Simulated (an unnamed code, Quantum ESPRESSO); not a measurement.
# TaC (Fm-3m): electron–phonon coupling with Quantum ESPRESSO, part 3 of 5

Each step names its level of theory.

So far, highest frequency, solved or plainly interpolated (cm⁻¹): step 4 (second program, linear response: Fermi–Dirac smearing of …) 644. The relaxed cell has a = 4.476 Å (conventional setting).

### Step 5. Matrix elements on the k mesh: PseudoDojo files, cutoff 1115.67 eV, Fermi–Dirac smearing of 0.1 eV

The exported deformation potentials allow the same Gaussian double-delta sums that other programs print.

This step: DFT PBE, scalar-relativistic, plane waves, PseudoDojo norm-conserving pseudopotentials (unnamed code).

File input.yaml:

```yaml
crystal:
  lattice:
    - [0.0, 2.2378159728, 2.2378159728]
    - [2.2378159728, 0.0, 2.2378159728]
    - [2.2378159728, 2.2378159728, 0.0]
  atoms:
    - { symbol: Ta, position: [0.0, 0.0, 0.0] }
    - { symbol: C, position: [0.5, 0.5, 0.5] }
kpoints:
  mp_grid: { grid: [8, 8, 8] }
hamiltonian:
  xc: pbe
  pseudopotentials: { kind: nc, accuracy: standard }
scf:
  occupations: { method: fermi_dirac, width: 0.1 }
  n_extra_bands: 14
output:
  eigenvalues: true
basis:
  ecutwfc: 1115.667
phonons:
  method: dfpt
  qmesh: [2, 2, 2]
  temperatures: { t_max: 1000, t_step: 50 }
  qpath:
    path:
      - [[0.0, 0.0, 0.0], [0.5, 0.0, 0.5], [0.625, 0.25, 0.625]]
      - [[0.375, 0.375, 0.75], [0.0, 0.0, 0.0], [0.5, 0.5, 0.5], [0.5, 0.25, 0.75], [0.5, 0.0, 0.5]]
    npoints: 10
  electron_phonon_deformation_potentials: { window_half_width: 2.5 }
```

Launch:

```bash
dft run input.yaml --threads 4 --pin off --max-ram 8192MiB --backend cpu --events-out ev --progress --plain --runs-dir out
```

Numbers of over 12 decimals in the logs are rounded to 6 here.

What it wrote:

```text
[...]
Crystal: 2 atoms, lattice volume = 22.413 Å³
Basis set: ecut = 1115.667 eV, 1917 PW (Γ), exchange–correlation on 72×72×72 points (8 copies of the dense FFT grid, shifted against one another)
Bands: 23, of which v1, the nominal top of the filled ones, is band 9 counted from 1 (8 counted from 0)
Symmetry: 48 space group operations
k-points: 29 of 512
[...]
SCF iter   1: F=—  HF=-1937.660160 eV  |F-HF|=—  |Δ(HF+E_count)|=         —  Δρ=1.10e-1  dr2=3.85e0  ethr=3.10e-3  ⟨swp⟩=6.0  Hψ=3760  notcnv=0  defer=33
[...]
SCF iter   9: F=-1936.679819 eV  HF=-1936.679819 eV  |F-HF|=2.27e-13  |Δ(HF+E_count)|=  1.00e-11  Δρ=8.20e-8  dr2=3.83e-13  ethr=1.00e-12  ⟨swp⟩=13.3  Hψ=4090  notcnv=0
SCF 1 converged in 9 iterations: F = -1936.679819 eV  dr2 = 3.83e-13
phonons: the bands overlap, so this run is a metal and interpolates without the dipole-dipole term. If the crystal is really an insulator or semiconductor, its LO-TO splitting is missing
NSCF: frozen V_eff on 29 k-points
WARN: eigensolver did not converge in 8 slots of this pass, the one above among them; of largest residual over every band (k=27): 1 band(s) unlocked (lowest unlocked band 22, counted from 0; max residual 1.30e-2 eV among the unlocked bands, 1.30e-2 eV over every band); of lowest unlocked band (k=2): band 22
[...]
DFPT response loops at q = (0, 0, 0) (fractional): preconditioner auto → Kerker (q_TF=auto, 2.605 Å⁻¹) (partly filled bands, converged f_vac=0.000); β = 1.00, the filter's whole step (`scf.mixing.beta` (0.50) is not read by the response loops under this deck's `scf.mixing.preconditioner`; to damp them name `kerker` or `kerker_dos`, under which they read `scf.mixing.beta`, and type it under 1.00, their step now; both keys bind the ground state too); Anderson in place of MSR1; while a model of the screening serves, it and β = 1 on shorter waves in the place of filter and β
[...]
SCF converged after 9 iterations
Free energy (F): -1936.679819 eV
[...]
Internal energy: -1936.657674 eV  (E = F + TS)
E sigma→0 (E₀):  -1936.668746 eV
Entropy (-TS):   -0.022145 eV (-11.072 meV/atom)
Fermi energy:    19.685639 eV
[...]
--- Band table (eV; the first three rows and the last of 29) ---
  k-point 0: bands = [... 5 lower, 18.2966, 18.2966, 18.2966, 19.0893, 19.0893, 19.0893, 20.2476, 20.2476, ... 10 higher]
  k-point 1: bands = [... 5 lower, 16.6574, 17.1580, 17.1580, 18.9456, 18.9456, 19.8757, 22.3794, 22.3794, ... 10 higher]
  k-point 2: bands = [... 5 lower, 14.4047, 15.5463, 15.5463, 20.0249, 20.0249, 20.5904, 25.2704, 25.2704, ... 10 higher]
  k-point 28: bands = [... 5 lower, 14.3514, 14.6375, 14.6375, 21.1764, 21.1764, 23.6263, 24.4627, 25.8297, ... 10 higher]
--- Phonons (Γ-DFPT): 2 representative perturbations + reference (Σ response iterations 10) ---
  ASR residual: 6.411e-4 → 0.000e0 eV/Å²; symmetrization residual: 2.603e-11 eV/Å²
  ASR residual per site (eV/Å²): 6.41e-4 1.03e-5
  Γ frequencies (cm⁻¹): 0.00 0.00 0.00 541.74 541.74 541.74
--- Phonons (arbitrary-q DFPT): 3 irreducible q on the 2×2×2 mesh ---
  q = [0.0000, 0.0000, 0.0000] (star 1, of the zone-centre solve; hermiticity 4.26e-12, symmetrization 9.35e-15): -0.00 0.00 0.00 541.74 541.74 541.74
  q = [0.0000, 0.0000, -0.5000] (star 4, 2 solved perturbations in 150 linear systems a pass and spin channel, the states on 65 of 512 k-point pairs; hermiticity 1.28e-14, symmetrization 2.70e-14): 84.59 84.59 145.70 614.12 614.12 674.25
[...]
sum rule: each row above includes the acoustic sum rule's correction from the zone centre's row sums; it moved no ω² by more than (0.98 cm⁻¹)²
  mesh force constants: q→R imaginary residual 2.64e-17; ASR residual 6.411e-4 → 0.000e0 eV/Å²; symmetrization residual 1.776e-14 eV/Å²
  interpolated dispersion: 62 rows × 6 modes
  density of states and harmonic sums: on the 24×24×24 q-mesh, interpolated from the force constants of a 2×2×2 supercell (no non-analytic term)
  largest difference from the sums on the solved wave vectors: F 6.47e-2 eV, S 9.70e-5 and C_V 3.23e-5 eV/K
  zero-point energy: 0.135252 eV/cell   skipped modes (ω ≤ 0): 3   left out of the sums: 3.62e-5 of the cell's modes: C_V's classical limit lies that fraction below 3 k_B per atom; for a crystal, a wire or a layer, F and S can be off by more, and a phonons.interpolated_qmesh denser along its periods is the remedy for the sampling
Electron–phonon deformation potentials of 3 wavevectors written to <dir>
```

The job ended after 30 s (4 threads of Arm Neoverse V1, shared host; peak memory 1.8 GiB).

Numbers from this step:

```yaml
zero_point_energy: 0.1353 eV/cell
share_of_imaginary_modes_in_the_plain_interpolation_between_solved_wavevectors: 0
highest_frequency_solved_or_plainly_interpolated: 674.2 cm⁻¹
debye_temperature_second_moment: 813 K
```

Allen's double-delta sum on the run's k mesh, delta = exp(-(x/sigma)^2)/(sigma sqrt(pi)); at the zone centre the sum is no linewidth. Double-delta sums:

| q1 | q2 | q3 | star | mode | omega (meV) | lambda_q, sigma 0.05 eV | lambda_q, sigma 0.1 eV | lambda_q, sigma 0.2 eV | lambda_q, sigma 0.3 eV | lambda_q, sigma 0.4 eV | half width at sigma 0.2 (meV) | <D²> at sigma 0.2 ((eV/Å)²) | nesting at sigma 0.2 (1/eV²) |
| --- | --- | --- | --- | --- | --- | --- | --- | --- | --- | --- | --- | --- | --- |
| 0 | 0 | 0 | 1 | 1 | -4.85e-7 | - | - | - | - | - | 2.71e-10 | 8.53e-9 | 0.4663 |
| 0 | 0 | 0 | 1 | 2 | 3.44e-7 | - | - | - | - | - | 2.71e-10 | 8.53e-9 | 0.4663 |
| 0 | 0 | 0 | 1 | 3 | 1.08e-6 | - | - | - | - | - | 2.71e-10 | 8.53e-9 | 0.4663 |
| 0 | 0 | 0 | 1 | 4 | 67.17 | 1.17e-29 | 1.42e-26 | 6.07e-8 | 3.20e-4 | 0.004298 | 3.00e-7 | 9.46e-6 | 0.4663 |
| 0 | 0 | 0 | 1 | 5 | 67.17 | 1.17e-29 | 1.42e-26 | 6.07e-8 | 3.20e-4 | 0.004298 | 3.00e-7 | 9.46e-6 | 0.4663 |
| 0 | 0 | 0 | 1 | 6 | 67.17 | 1.17e-29 | 1.42e-26 | 6.07e-8 | 3.20e-4 | 0.004298 | 3.00e-7 | 9.46e-6 | 0.4663 |
| 0 | 0 | -0.5 | 4 | 1 | 10.49 | 0.2554 | 1.321 | 1.132 | 0.8769 | 0.7901 | 0.1366 | 10.05 | 0.1997 |
| 0 | 0 | -0.5 | 4 | 2 | 10.49 | 0.2554 | 1.321 | 1.132 | 0.8769 | 0.7901 | 0.1366 | 10.05 | 0.1997 |
| 0 | 0 | -0.5 | 4 | 3 | 18.06 | 0.4261 | 2.038 | 1.572 | 1.169 | 1.047 | 0.5624 | 41.37 | 0.1997 |
| 0 | 0 | -0.5 | 4 | 4 | 76.14 | 0.02051 | 0.09795 | 0.07556 | 0.0563 | 0.04885 | 0.4803 | 35.33 | 0.1997 |
| 0 | 0 | -0.5 | 4 | 5 | 76.14 | 0.02051 | 0.09795 | 0.07556 | 0.0563 | 0.04885 | 0.4803 | 35.33 | 0.1997 |
| 0 | 0 | -0.5 | 4 | 6 | 83.6 | 0.04422 | 0.2038 | 0.1478 | 0.1059 | 0.09175 | 1.132 | 83.29 | 0.1997 |
| 0 | -0.5 | -0.5 | 3 | 1 | 18.17 | 0.04547 | 0.03951 | 0.048 | 0.04775 | 0.05449 | 0.01737 | 1.51 | 0.169 |
| 0 | -0.5 | -0.5 | 3 | 2 | 18.17 | 0.04547 | 0.03951 | 0.048 | 0.04775 | 0.05449 | 0.01737 | 1.51 | 0.169 |
| 0 | -0.5 | -0.5 | 3 | 3 | 21.06 | 2.70e-6 | 0.004562 | 0.03125 | 0.05619 | 0.05314 | 0.0152 | 1.321 | 0.169 |
| 0 | -0.5 | -0.5 | 3 | 4 | 71.6 | 0.004379 | 0.01803 | 0.0327 | 0.03244 | 0.03181 | 0.1838 | 15.98 | 0.169 |
| 0 | -0.5 | -0.5 | 3 | 5 | 71.6 | 0.004379 | 0.01803 | 0.0327 | 0.03244 | 0.03181 | 0.1838 | 15.98 | 0.169 |
| 0 | -0.5 | -0.5 | 3 | 6 | 76.03 | 2.52e-6 | 0.004265 | 0.01904 | 0.02339 | 0.02404 | 0.1207 | 10.49 | 0.169 |

Mean over the q mesh without its centre; few wavevectors enter, so none of the widths can be taken as converged. Coupling constant λ, lambda against Gaussian width:

| Gaussian width (eV) | coupling constant λ, lambda |
| --- | --- |
| 0.050 | 0.627 |
| 0.100 | 2.96 |
| 0.200 | 2.45 |
| 0.300 | 1.90 |
| 0.400 | 1.72 |

Among the solved wavevectors the lowest mode, translations apart, is 84.6 cm⁻¹, so these are real on this k mesh.

(Part 3 of 5 ends here.)

[Logs are printed without paths, hosts, clocks, repeated set-up lines and the standing remarks that a program may print on its own settings, such as how far it seeks lower states.]

[Hosts, paths, dates, database ids (printed as entryN), source tags and the programs' standing remarks are cut or masked in the printed files.]

[This study's Quantum ESPRESSO runs used version 7.5.]
